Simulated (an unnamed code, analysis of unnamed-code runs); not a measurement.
# monolayer SnS with V_S, part 2 of 2

Question: what does V_S cost in monolayer SnS, which spin state does it take, and where do its states lie against the vacuum level? Model: a cell of 36 host atoms with 1 S taken out, with vacuum above and below.

unnamed code; plane-wave PAW DFT, PBE; supercells relaxed in a periodic cell with vacuum, the primitive cell and the final single points with the Coulomb interaction cut along the normal.

So far. Step 6 (Energies and states on the vacuum scale): Under PBE at the zone centre alone, the highest filled state is spread over 7 of 35 atoms, and the lowest empty one, 1.12 eV above it, is spread over 21 of 35 atoms.

## 6. Energies and states on the vacuum scale (continued)

Smooth density of the highest filled band in the ca plane at fractional y = 0.500, through the centre, with atoms of Sn and S within 0.45 Å of it.

Values in units of 1e-2 Å⁻³, 13 rows by 16 columns, each cell a mean:
```
0.0 0.0 0.0 0.0 0.0 0.0 0.0 0.0 0.0 0.0 0.0 0.0 0.0 0.0 0.0 0.0
0.0 0.0 0.0 0.0 0.0 0.0 0.0 0.1 0.0 0.0 0.0 0.0 0.0 0.0 0.0 0.0
0.0 0.0 0.0 0.0 0.0 0.0 0.0 0.1 0.0 0.0 0.0 0.0 0.0 0.0 0.0 0.0
0.0 0.0 0.0 0.0 0.0 0.0 0.0 0.0 0.1 0.0 0.0 0.0 0.0 0.0 0.0 0.0
0.0 0.0 0.0 0.0 0.0 0.0 0.0 0.1 0.2 0.2 0.0 0.1 0.1 0.0 0.0 0.0
0.0 0.0 0.0 0.0 0.0 0.0 0.0 0.2 0.8 1.3 0.4 3.0 1.4 0.2 0.0 0.0
0.0 0.0 0.0 0.0 0.0 0.0 0.0 0.4 2.0 3.8 1.9 6.4 3.8 0.3 0.0 0.0
0.0 0.0 0.0 0.0 0.0 0.0 0.0 0.5 2.5 3.3 0.6 4.1 2.0 0.2 0.0 0.0
0.0 0.0 0.0 0.0 0.0 0.0 0.0 0.1 1.0 1.1 0.1 0.4 0.3 0.1 0.0 0.0
0.0 0.0 0.0 0.0 0.0 0.0 0.0 0.1 0.4 0.2 0.0 0.0 0.0 0.0 0.0 0.0
0.0 0.0 0.0 0.0 0.0 0.0 0.0 1.0 1.4 0.1 0.0 0.0 0.0 0.0 0.0 0.0
0.0 0.0 0.0 0.0 0.0 0.0 0.0 0.2 0.9 0.2 0.0 0.0 0.0 0.0 0.0 0.0
0.0 0.0 0.0 0.0 0.0 0.0 0.0 0.1 0.3 0.1 0.0 0.0 0.0 0.0 0.0 0.0
```
Columns run along c (16.0 Å, from fractional 0.22 to 0.70 of the cell), rows up along a (13.0 Å). Atoms in or near the plane, at fractional coordinates: Sn at (0.54, 0.16), S at (0.46, 0.14), Sn at (0.54, 0.49), Sn at (0.54, 0.83), S at (0.46, 0.81).

Smooth density of the lowest empty band in the ca plane at fractional y = 0.500, through the centre, with atoms of Sn and S within 0.45 Å of it.

Ten steps, logarithmic in the rise over the least value, from '0' (0.00 × 1e-2 Å⁻³) to '9' (4.01 × 1e-2 Å⁻³), each cell a mean:
```
00000000000000000001345555555544210000000000
00000000000000000000123344555543100000000000
00000000000000000000011112344321000000000000
00000000000000000001344552002320000000000000
00000000000000000001445764211322321000000000
00000000000000000000245654223344321000000000
00000000000000000000012321112232210000000000
00000000000000000000112211100000000000000000
00000000000000000112334333210000000000000000
00000000000000001233455554432000110000000000
00000000000000001234455556654101222100000000
00000000000000001123344456653332332100000000
00000000000000000000111224543343432100000000
00000000000000000012345432111002221000000000
00000000000000000235788876420000000000000000
00000000000000001357899997630011100000000000
00000000000000001356899987521344321000000000
00000000000000001235677654224676543100000000
00000000000000000112223443356777653210000000
00000000000000000000147886543445542100000000
00000000000000000000134675214642111000000000
00000000000000000002467533455543200000000000
00000000000000000013467665666665320000000000
00000000000000000012456666666654321000000000
```
Columns run along c (16.0 Å, from fractional 0.22 to 0.70 of the cell), rows up along a (13.0 Å). Atoms in or near the plane, at fractional coordinates: Sn at (0.54, 0.16), S at (0.46, 0.14), Sn at (0.54, 0.49), Sn at (0.54, 0.83), S at (0.46, 0.81).

Electrostatic potential energy in the ca plane at fractional y = 0.500, through the centre, with atoms of Sn and S within 0.45 Å of it. With pseudopotentials it is smooth inside the atoms' cores, unlike the true potential.

Ten even steps from '0' (-23 eV) to '9' (0 eV), each cell a mean:
```
99999999999999999999999999999999999999999999
99999999999999999999999999876667899999999999
99999999999999999999865688631213689999999999
99999999999999999997200037418981489999999999
99999999999999999996000016407971489999999999
99999999999999999998410158742224799999999999
99999999999999999999887899987788999999999999
99999999999999999999999999999999999999999999
99999999999999999999999999999999999999999999
99999999999999999999999999988778999999999999
99999999999999999999999999752113799999999999
99999999999999999999999998506982389999999999
99999999999999999999999998508993389999999999
99999999999999999999999999731322689999999999
99999999999999999999988999987668999999999999
99999999999999999999988889999999999999999999
99999999999999999999988899999999999999999999
99999999999999999999999999887678899999999999
99999999999999999999865688741212689999999999
99999999999999999998300036507982379999999999
99999999999999999997100016507982389999999999
99999999999999999998410147741113789999999999
99999999999999999999877789987778999999999999
99999999999999999999999999999999999999999999
```
Columns run along c (16.0 Å, from fractional 0.22 to 0.70 of the cell; values clipped at the 3rd and 97th percentile), rows up along a (13.0 Å). Atoms in or near the plane, at fractional coordinates: Sn at (0.54, 0.16), S at (0.46, 0.14), Sn at (0.54, 0.49), Sn at (0.54, 0.83), S at (0.46, 0.81).

Formation energy from total energies, with S (S12 rings, Pnnm; not the stable S8 form) as references:

| total moment (μB) | formation energy (eV) |
| --- | --- |
| 0 | 2.01 |

At the limits that the elements set: 2.01 eV (S-rich) and 1.15 eV (Sn-rich); other compounds of these elements are not counted.

Levels in the gap that spread over about a quarter of the atoms at most (wider ones, and those within about 0.1 eV of an edge, are left out):

| spin | occupation | above the perfect sheet's valence top (eV) | atoms it spreads over |
| --- | --- | --- | --- |
| both | 2.00 | 0.48 | 7.4 |

## 7. Outcome

* valence top of the perfect sheet below vacuum: 4.73 eV
* gap of the perfect sheet (PBE), on this mesh alone: 1.79 eV
* largest displacement, common shift taken out: 0.44 Å
* atoms nearest to the centre: Sn 2.32, Sn 2.34, Sn 2.67, Sn 3.15, Sn 3.17, S 3.81, S 3.83 Å
* formation energy, elements as references (PBE): 2.01 eV
* moment of the lowest state among those obtained: 0 μB
* levels over 0.1 eV inside the gap, on about a quarter of the atoms or fewer: 1
* further levels over 0.1 eV inside the gap, spread wider: 1

Under PBE the neutral defect costs 2.01 eV against the perfect sheet and the elements' reference phases, without spin polarisation, the only state obtained. 1 localised Kohn–Sham level lies inside the gap, counting those on about a quarter of the atoms or fewer and clear of the band edges; the highest filled one is 0.48 eV above the valence top. 1 more level lies inside the gap, spread over more atoms. Keep in mind: the images lie 12.2 Å apart in the plane; semilocal functionals make the gap too small and spread bound carriers; Kohn–Sham levels are not transition levels, and excitons, strong in sheets, are left out; a free-standing sheet, no substrate.

Wall times in the study that this comes from, which may hold more runs than are used here (unnamed code, cutoff 420 eV):

| run | level | formula | atoms | charge | k-mesh | hardware | runs | wall time |
| --- | --- | --- | --- | --- | --- | --- | --- | --- |
| cell relaxation | PBE | S | 24 | 0 | 6×3×2 | 6 threads of Arm Neoverse V2, overloaded host | 1 | 14 min |
| cell relaxation | PBE | SnS | 4 | 0 | 8×8×1 | 4 threads of Arm Neoverse V2, shared host | 1 | 39 s |
| SCF | PBE | SnS | 36 | 0 | 1×1×1 | 4 threads of Arm Neoverse V2, shared host | 2 | 7.3 to 36 s each |
| relaxation of atoms | PBE | SnS | 36 | 0 | 1×1×1 | 4 threads of Arm Neoverse V2, shared host | 1 | 36 s |
| relaxation of atoms | PBE | Sn18S17 | 35 | 0 | 1×1×1 | 4 threads of Arm Neoverse V2, shared host | 1 | 90 s |
| relaxation of atoms | PBE, spin-polarised | Sn18S17 | 35 | +1 | 1×1×1 | 4 threads of Arm Neoverse V2, shared host | 1 | 5.5 min |
| relaxation of atoms | PBE, spin-polarised | Sn18S17 | 35 | -1 | 1×1×1 | 4 threads of Arm Neoverse V2, shared host | 1 | 6.5 min |
| SCF and DOS | PBE | Sn18S17 | 35 | 0 | 1×1×1 | 4 threads of Arm Neoverse V2, shared host | 1 | 39 s |
| SCF | PBE, spin-polarised | Sn18S17 | 35 | +1 | 1×1×1 | 4 threads of Arm Neoverse V2, shared host | 1 | 1.8 min |
| cell relaxation | PBE | Sn | 2 | 0 | 10×10×10 | 1 thread of Intel Xeon at 2.80GHz (Skylake/Cascade Lake), shared host | 1 | 17 s |

[Logs are printed without paths, hosts, clocks, repeated set-up lines and the standing remarks that a program may print on its own settings, such as how far it seeks lower states.]

[Hosts, paths, dates, database ids (printed as entryN), source tags and the programs' standing remarks are cut or masked in the printed files.]

[Maps of the electrostatic potential energy from the unnamed code leave out the sawtooth potential of an applied field or a dipole correction, so their vacuum need not be flat.]
